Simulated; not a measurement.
# Ga_Al (+1) in a 72-atom cell of AlN (P6_3mc), part 3 of 3

How does the lattice of AlN (P6_3mc) respond to Ga_Al at charge +1, and which states lie at the filling edge? The model is a cell of 72 host atoms with 1 Al taken out and 1 Ga put in.

Plane-wave PAW DFT, r2SCAN and HSE06; relaxation and single points of a defect supercell at fixed charge in a uniform background.

So far: The starting structure; Relaxation, r2SCAN; Relaxing the atoms, HSE06.

## (4) Single point on the relaxed structure

Level of this step: plane-wave PAW DFT, HSE06; single point of a supercell at fixed charge in a uniform background; PAW set soft_1.

This run also reports how far each state near the gap is spread, and the spin density at the nuclei.

qp1_M1.hyb/input.yaml reads:

```yaml
crystal:
  checkpoint: "../qp1_M1.hrelax.run"
  host: checkpoint
total_charge: 1
basis:
  ecutwfc: 420
  xc_grid: 2
hamiltonian:
  xc: hse06
  pseudopotentials: { kind: paw, paw: { folder: soft_1 } }
kpoints:
  mp_grid: { grid: [1, 1, 1], shift: [0.25, 0.25, 0.25] }
magnetization:
  spin_polarized: true
  initial_magnetization: 1
  spin_locking: { lock_magnetization: hard }
scf:
  occupations: { method: fixed }
  max_iter: 60
output:
  forces: true
  charged_corrections:
    epsilon: [4.49, 4.49, 4.72]
    static_epsilon: [8.15, 8.15, 9.65]
    defect_position: [0.444444, 0.555556, 0.499602]
  eigenvalues: true
  eigenstates: { localisation: true }
  populations: true
  efg: {}
  write_density: true
  write_potential: true
  volumetric_format: npy
checkpoint:
  read: "../qp1_M1.hrelax.run"
  write: "../qp1_M1.hyb.run"
  compress: false
  write_wavefunctions: false
  write_every: 100000
```

Command:

```sh
> dft run input.yaml --threads 8 --pin off --max-ram 18841MiB --backend cpu --events-out ev --progress --plain --runs-dir out
```

Numbers of over 12 decimals in the logs are rounded to 6 here.

Log:

```text
[...]
Crystal: 72 atoms, lattice volume = 748.907 Å³
Basis set: ecut = 420 eV, 14685 PW (Γ), exchange–correlation on 128×128×144 points (8 copies of the dense FFT grid, shifted against one another)
Bands: 221, of which v1, the nominal top of the filled ones, is band 149 counted from 1 (148 counted from 0)
Symmetry: 1 space group operations
k-points: 1
[...]
Stability of the state it starts from, as read at its close in the collinear treatment: not read, because the functional holds exact exchange (a hybrid, or Hartree-Fock), whose exchange loop this test does not read (fock_operator); its run was given moments
[...]
Frozen-core exchange: fock
[...]
atom  43  N  V_zz =    +2.672422   η = 0.4584   by run symmetry: not_imposed
[...]
F Makov-Payne    = n/a  (the rows are of the electrons' constant alone; dft place-levels tells what screens the charge)
[...]
--- Band table (eV) ---
[...]
--- Löwdin populations: 72 sites ---
  site symbol       q [e]    m [muB]
     0     Al      1.8771    -0.0033
     1     Al      1.8749    -0.0038
  [... 8 atoms left out ...]
    10      N      5.9633     0.0595
  [... 1 atom left out ...]
    12     Al      1.8748    -0.0117
  [... 19 atoms left out ...]
    32     Al      1.8743    -0.0054
    33     Ga     12.1509    -0.0137
    34      N      5.9559     0.0812
    35      N      6.0282     0.0322
    36     Al      1.8746    -0.0117
  [... 2 atoms left out ...]
    39      N      5.9102     0.2231
    40     Al      1.8744    -0.0057
  [... 1 atom left out ...]
    42      N      5.9548     0.0839
  [... 29 atoms left out ...]
  spilling = 0.007797 (of n_electrons = 297.000000)
[key lines of the parts left out:]
Magnetization: 1.0000 μB (149.0000 up, 148.0000 down)
Free energy (F): -36540.988634 eV
Fermi energy:    6.073527 (↑ 6.043185, ↓ 6.073527) eV
```

It took 2.3 min on 8 threads of Arm Neoverse V2, shared host; peak memory 3.1 GiB.

In the SCF lines HF is the Harris–Foulkes energy and dr2 the Hartree energy of the density residual, in eV; the loop may stop once dr2 is under the threshold and the program's other checks hold. Hψ counts applications of the Hamiltonian.

From eigenstates.tsv, first k-point; energies on the run's zero. The participation number counts the atoms that a state is spread over, of 72; bands count from 0.

| spin | band | energy (eV) | occupation | participation | largest share on | share |
| --- | --- | --- | --- | --- | --- | --- |
| down | 142 | 5.665 | 1.00 | 27.9 | N40 | 0.11 |
| down | 143 | 5.722 | 1.00 | 44.2 | N35 | 0.04 |
| down | 144 | 5.730 | 1.00 | 44.8 | N11 | 0.04 |
| down | 145 | 5.914 | 1.00 | 46.6 | N35 | 0.03 |
| down | 146 | 6.017 | 1.00 | 36.9 | N23 | 0.04 |
| down | 147 | 6.074 | 1.00 | 36.4 | N55 | 0.05 |
| down | 148 | 6.524 | 0.00 | 20.4 | N40 | 0.16 |
| down | 149 | 12.957 | 0.00 | 66.6 | Ga34 | 0.03 |
| down | 150 | 13.008 | 0.00 | 69.3 | Al41 | 0.02 |
| down | 151 | 13.160 | 0.00 | 65.0 | Ga34 | 0.03 |
| down | 152 | 13.289 | 0.00 | 68.0 | Al22 | 0.02 |
| up | 143 | 5.694 | 1.00 | 44.8 | N55 | 0.04 |
| up | 144 | 5.699 | 1.00 | 44.4 | N59 | 0.04 |
| up | 145 | 5.882 | 1.00 | 41.0 | N11 | 0.04 |
| up | 146 | 5.888 | 1.00 | 45.2 | N43 | 0.03 |
| up | 147 | 5.922 | 1.00 | 36.7 | N56 | 0.04 |
| up | 148 | 6.043 | 1.00 | 44.0 | N55 | 0.03 |
| up | 149 | 12.954 | 0.00 | 65.1 | Ga34 | 0.04 |
| up | 150 | 13.010 | 0.00 | 69.3 | Al41 | 0.02 |
| up | 151 | 13.143 | 0.00 | 64.3 | Ga34 | 0.03 |
| up | 152 | 13.281 | 0.00 | 66.8 | Al22 | 0.03 |
| up | 153 | 13.321 | 0.00 | 66.1 | Al57 | 0.03 |

Under HSE06 at one point at (¼, ¼, ¼), the highest filled state is spin down, spread over 36 of 72 atoms, and the lowest empty one, 0.45 eV above it, is spin down, spread over 20 of 72 atoms.

Valence electrons by atom (Löwdin), nearest atoms first, with the excess over far atoms of the same element, which can also hold differences between inequivalent host sites (the log counts sites from 0):

| atom | distance from the centre (Å) | electrons | excess |
| --- | --- | --- | --- |
| Ga34 | 0.03 | 12.151 | - |
| N35 | 1.92 | 5.956 | -0.078 |
| N43 | 1.93 | 5.955 | -0.079 |
| N11 | 1.93 | 5.963 | -0.071 |
| N40 | 1.97 | 5.910 | -0.124 |
| N36 | 3.07 | 6.028 | -0.006 |
| Al41 | 3.09 | 1.874 | -0.002 |
| Al37 | 3.09 | 1.875 | -0.002 |

The largest moments in the atoms' spheres: N40 0.16, N43 0.06, N35 0.06, N15 0.05, N39 0.05, N11 0.04 μB.

Isotropic hyperfine couplings from the contact spin densities (Fermi contact term with core polarisation, no dipolar part), the largest:

| atom | isotope | distance from the centre (Å) | contact spin density (e/Å³) | A (MHz) |
| --- | --- | --- | --- | --- |
| Ga34 | 69Ga | 0.03 | -0.975 | -155.4 |
| Al13 | 27Al | 3.09 | -0.115 | -19.9 |
| Al37 | 27Al | 3.09 | -0.106 | -18.3 |
| Al45 | 27Al | 3.09 | -0.0936 | -16.2 |
| Al41 | 27Al | 3.09 | -0.0780 | -13.5 |
| Al33 | 27Al | 3.09 | -0.0759 | -13.1 |
| Al9 | 27Al | 3.09 | -0.0588 | -10.2 |
| Al14 | 27Al | 5.87 | -0.0516 | -8.9 |
| Al62 | 27Al | 5.87 | -0.0515 | -8.9 |
| Al46 | 27Al | 5.87 | -0.0476 | -8.2 |

Spin density in the ac plane at fractional y = 0.556, through the centre, with atoms of Al and N and Ga within 0.45 Å of it.

Values in e/Å³, 13 rows by 16 columns, each cell a mean:
```
0.00 0.00 0.00 0.00 0.00 0.00 0.00 0.00 0.00 0.00 0.00 0.00 0.00 0.00 0.00 0.00
0.00 0.00 0.00 0.00 0.00 0.00 0.00 0.00 0.00 0.00 0.00 0.00 0.00 0.00 0.00 0.00
0.00 0.00 0.00 0.00 0.00 0.00 0.02 0.04 0.01 0.00 0.00 0.00 0.00 0.00 0.00 0.00
0.00 0.02 0.01 0.00 0.00 0.00 0.08 0.18 0.02 0.00 0.00 0.00 0.02 0.00 0.00 0.00
0.00 0.01 0.01 0.00 0.00 0.00 0.07 0.18 0.03 0.00 0.00 0.00 0.02 0.01 0.00 0.00
0.00 0.00 0.00 0.00 0.00 0.00 0.01 0.01 0.00 0.00 0.00 0.00 0.00 0.00 0.00 0.00
0.00 0.00 0.00 0.00 0.00 0.00 0.01 0.02 0.00 0.00 0.00 0.00 0.00 0.00 0.00 0.00
0.00 0.00 0.00 0.00 0.00 0.00 0.00 0.00 0.00 0.00 0.00 0.00 0.00 0.00 0.00 0.00
0.00 0.00 0.00 0.00 0.00 0.00 0.00 0.00 0.00 0.00 0.00 0.00 0.00 0.00 0.00 0.00
0.00 0.02 0.01 0.00 0.00 0.00 0.01 0.02 0.00 0.00 0.00 0.01 0.02 0.00 0.00 0.00
0.00 0.02 0.02 0.00 0.00 0.00 0.01 0.03 0.00 0.00 0.00 0.01 0.03 0.01 0.00 0.00
0.00 0.01 0.01 0.00 0.00 0.00 0.01 0.01 0.00 0.00 0.00 0.00 0.01 0.01 0.00 0.00
0.00 0.00 0.00 0.00 0.00 0.00 0.00 0.00 0.00 0.00 0.00 0.00 0.00 0.00 0.00 0.00
```
Columns run along a (9.3 Å), rows up along c (10.0 Å). Atoms in or near the plane, at fractional coordinates: Al at (0.11, 0.50), N at (0.11, 0.19), Al at (0.11, 0.00), N at (0.11, 0.69), Ga at (0.44, 0.50), N at (0.44, 0.19), Al at (0.44, 0.00), N at (0.44, 0.70), Al at (0.78, 0.50), N at (0.78, 0.19), Al at (0.78, 0.00), N at (0.78, 0.69).

Valence density in the ac plane at fractional y = 0.556, through the centre, with atoms of Al and N and Ga within 0.45 Å of it. It is the smooth field of the valence electrons, not physical close to the nuclei.

Ten steps, logarithmic in the rise over the least value, from '0' (0 e/Å³) to '9' (30 e/Å³), each cell a mean:
```
10000111110000111110001111
10000111110000111110001111
00000011100000011100000111
00000000000000000000000000
00110000001111000001110000
12332100012332100112321100
23454210124553200134543100
23554210124553100134543100
12443100012332100123432100
01221000001221000012221000
00000000013542000000000000
10000011126994111100000111
10000111125984111110001111
10000111112331111110001111
00000011100000011100000111
00000000000000000000000000
00110000000110000001110000
12332100012332100112321100
23454210124553200134543100
23554210124553200134543100
12443100013442100123432100
01221000001221000012221000
00000000000000000000000000
10000011100000111100000111
```
Columns run along a (9.3 Å), rows up along c (10.0 Å). Atoms in or near the plane, at fractional coordinates: Al at (0.11, 0.50), N at (0.11, 0.19), Al at (0.11, 0.00), N at (0.11, 0.69), Ga at (0.44, 0.50), N at (0.44, 0.19), Al at (0.44, 0.00), N at (0.44, 0.70), Al at (0.78, 0.50), N at (0.78, 0.19), Al at (0.78, 0.00), N at (0.78, 0.69).

Electrostatic potential energy in the ac plane at fractional y = 0.556, through the centre, with atoms of Al and N and Ga within 0.45 Å of it. With pseudopotentials it is smooth inside the atoms' cores, unlike the true potential.

Ten even steps from '_' (-35 eV) to '@' (15 eV), each cell a mean:
```
##**%%%%****%%%%%%****%%%%**##%%%%##**##@@##**##%%%%
%%**++++**%%%%%%%%##**++++**%%%%%%%%##**++++##%%%%%%
@@%%%%##%%%%@@@@@@%%%%##%%%%@@@@@@@@%%%%##%%%%@@@@@@
%%@@@@@@@@%%%%%%%%@@@@@@@@@@%%%%%%%%@@@@@@@@@@%%%%%%
%%%%@@@@@@%%####%%%%%%%%%%%%%%####%%%%@@@@@@%%%%####
%%%%****##%%##**##%%##++++##%%****##%%##**##%%##****
%%++..__--##########--____==%%######**::__::########
%%==____::%%%%%%%%%%--____++%%%%%%%%**..__..**%%%%%%
@@##==--**%%@@%%@@%%##==++##%%@@@@@@%%++--++%%@@@@@@
%%##****##%%@@@@@@%%##**####%%@@@@%%%%##**##%%%%@@@@
##******++##%%@@%%####@@%%####%%@@%%****##****%%%%%%
****@@@@##**%%%%%%##@@@@@@%%##%%%%##**%%@@%%++##%%%%
##**%%%%****%%%%%%##@@@@@@%%##%%%%%%**##@@##**##%%%%
%%**++++**%%%%%%%%####%%####%%%%%%%%##**++++##%%%%%%
@@%%%%##%%%%@@@@@@%%%%####%%%%@@@@@@%%%%##%%%%@@@@@@
%%@@@@@@@@@@%%%%%%%%@@@@@@@@%%%%%%%%@@@@@@@@@@%%%%%%
%%%%@@@@@@%%####%%%%@@@@@@%%%%####%%%%@@@@@@%%%%####
%%%%****##%%##**##%%##****%%%%****##%%##**##%%##****
%%++..__--####**####--__..++%%######**::__::########
%%==____::%%%%%%%%%%::____==%%%%%%%%**..__..**%%%%%%
@@##==--**%%@@%%@@%%**--==##%%@@%%@@%%++--++%%@@@@@@
%%##****##%%@@@@@@%%##****##%%@@@@%%%%##**##%%%%@@@@
##******++##%%@@%%##++******##%%@@%%****##****%%%%%%
****@@@@##**%%%%%%**##@@@@****%%%%##**%%@@%%++##%%%%
```
Columns run along a (9.3 Å; values clipped at the 3rd and 97th percentile), rows up along c (10.0 Å). Atoms in or near the plane, at fractional coordinates: Al at (0.11, 0.50), N at (0.11, 0.19), Al at (0.11, 0.00), N at (0.11, 0.69), Ga at (0.44, 0.50), N at (0.44, 0.19), Al at (0.44, 0.00), N at (0.44, 0.70), Al at (0.78, 0.50), N at (0.78, 0.19), Al at (0.78, 0.00), N at (0.78, 0.69).

## (5) Summary of results

| Quantity | Value |
| --- | --- |
| charge | +1 |
| total moment | 1.00 μB, locked in the input |
| energy gained in the first finished relaxation of this state as set up | 2.33 eV, from the randomly displaced start |
| largest displacement from the ideal sites (HSE06) | 0.08 Å, counted against the far atoms |
| neighbours of Ga34 (HSE06) | N 1.92, N 1.92, N 1.92, N 2.00, N 3.05, Al 3.07, Al 3.07, Al 3.07, Al 3.11, Al 3.11, Al 3.11, Al 3.12, Al 3.12, Al 3.12 Å |
| move of Ga34 off its site | 0.03 Å |
| highest filled state at the first k-point | spin down, spread over 36 of 72 atoms |
| lowest empty state at the first k-point | 0.45 eV above it, spin down, spread over 20 of 72 atoms |
| largest moment in an atom's sphere | 0.16 μB on N40, 2.0 Å from the centre |
| largest contact hyperfine coupling | -155 MHz (69Ga, Ga34) |

In words: At charge +1 the cell relaxes by 2.33 eV from its start (a figure that depends in part on that start) in its first finished relaxation; after the last one (HSE06) atoms stand up to 0.08 Å from the ideal sites; at the first k-point the highest filled state is spread over 36 of 72 atoms and the lowest empty one lies 0.45 eV above it. The energy fell by 2.328 eV from the randomly displaced start; against the sites as typed, N40 ends farthest off, by 0.06 Å, once the mean shift is taken out. Under HSE06, first to last step the energy falls by 0.008 eV; the largest move, 0.024 Å, is that of Ga34. What this leaves open: one k-point off the zone centre stands for the whole zone.

[Logs are printed without paths, hosts, clocks, repeated set-up lines and the standing remarks that a program may print on its own settings, such as how far it seeks lower states.]

[Hosts, paths, dates, database ids (printed as entryN), source tags and the programs' standing remarks are cut or masked in the printed files.]

[A defect's name tells the site on which it was built; relaxed atoms can leave that site.]

[For some hosts the program warned that the k-mesh of the response run may be too coarse for force constants and the static dielectric constant; such warnings are not shown here.]
